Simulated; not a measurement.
**GdN: which magnetic order is lowest**

Wanted: the moments of GdN and the energy of each order that was tried.

Main program and level: unnamed code; PBEsol with U = 6 eV on Gd f; plane-wave spin-polarised DFT, collinear, default PAW files, self-consistent single point.

The database entry behind the starting cell differs from later determinations by our own check (about 0.3 % long), so it need not match the best structure at ambient conditions.

## Step 1: The starting structure

Symmetry: Fm-3m, No. 225, cubic system. The conventional cell has a = 4.999 Å, b = 4.999 Å, c = 4.999 Å, α = 90.00°, β = 90.00°, γ = 90.00°. Nearest to Gd lie 6 N at 2.50 Å. Nearest to N lie 6 Gd at 2.50 Å. Farther neighbours and most contacts between anions are not listed.

As a file:

```cif
data_structure
_symmetry_space_group_name_H-M 'Fm-3m'
_symmetry_Int_Tables_number 225
_cell_length_a 4.9990
_cell_length_b 4.9990
_cell_length_c 4.9990
_cell_angle_alpha 90.000
_cell_angle_beta 90.000
_cell_angle_gamma 90.000
_cell_volume 124.93
loop_
_atom_site_label
_atom_site_type_symbol
_atom_site_symmetry_multiplicity
_atom_site_Wyckoff_symbol
_atom_site_fract_x
_atom_site_fract_y
_atom_site_fract_z
_atom_site_occupancy
Gd1 Gd 4 a 0.00000 0.00000 0.00000 1
N1 N 4 b 0.50000 0.00000 0.00000 1
```

## Step 2: Run 1 (ferro +)

The first start has every moment pointing the same way.

input.yaml reads:

```yaml
crystal:
  lattice:
    - [0.0, 2.4995, 2.4995]
    - [2.4995, 0.0, 2.4995]
    - [2.4995, 2.4995, 0.0]
  atoms:
    - { symbol: Gd, position: [0.0, 0.0, 0.0], spin: 7.0 }
    - { symbol: "N", position: [0.5, 0.5, 0.5] }
magnetization:
  spin_polarized: true
kpoints:
  mp_grid: { grid: [10, 10, 10] }
hamiltonian:
  xc: pbesol
  hubbard:
    sites: [{ species: Gd, l: f, u_eff: 6.0 }]
    projectors: ortho-atomic
scf:
  occupations: { method: fermi_dirac, width: 0.1 }
  lower_state_search: "off"
checkpoint:
  write: ground.run
  compress: false
  write_wavefunctions: false
  write_every: 100000
```

Started as:

```
dft run input.yaml --threads 4 --pin off --max-ram 8192MiB --backend cpu --events-out ev --progress --plain --runs-dir out
```

Then come: order 2, typed as antiferro q=(0,1/2,1/2) +−; start 3: antiferro q=(0,0,1/2) +−; the states side by side; check by the couplings. Settings of the main run: cutoff 420 eV, 10×10×10 k-mesh, Fermi-Dirac occupations, smearing width 0.1 eV, search for lower states off, start orbitals atoms, PAW set soft 2.

**Question.** What will these runs give for the largest site moment in that state and net moment a cell in that state?

The site moments add up to 6.79 μB, near the cell's 7.00 μB; the rest lies between the atoms. Of the runs that finished, the ferromagnetic state from the start «ferro +» lies lowest, with moments up to 6.93 μB, 10 meV a magnetic atom below the next, an antiferromagnetic state. The moments on Gd change by no more than 1 % between the orders, so they keep their size.

| Property | Result |
| --- | --- |
| lowest state found | ferromagnetic (started as ferro +) |
| largest site moment in that state | 6.93 μB |
| net moment a cell in that state | 7 μB |
| next state | antiferromagnetic, 10.3 meV a magnetic atom higher |

The couplings rank the orders as the self-consistent runs do; the largest miss is 0.215 meV, on an order at 11.4 meV.

Wall times in the study that this comes from, which may hold more runs than are used here (PBEsol+U, spin-polarised, GdN, cutoff 420 eV), all on 4 threads of Arm Neoverse V2, shared host:

| run | atoms | k-mesh | wall time |
| --- | --- | --- | --- |
| SCF | 2 | 10×10×10 | 1.1 s |
| SCF | 4 | 10×5×10 | 2.8 s |
| SCF | 4 | 10×10×5 | 3.1 s |
| SCF, exchange couplings and bands, from a saved state | 2 | 10×10×10 | 2.4 min |

Each time is that of one step. Some steps read the files of earlier runs, which need not all be listed here.

[Logs and program files are shortened in this print: banners, set-up blocks, solver, clock and traceback lines can be left out without a mark of their own.]

[Logs are printed without paths, hosts, clocks, repeated set-up lines and the standing remarks that a program may print on its own settings, such as how far it seeks lower states.]

[Hosts, paths, dates, database ids (printed as entryN), source tags and the programs' standing remarks are cut or masked in the printed files.]

[Where a cell is said to come from a database of computed structures, the database is the Materials Project.]
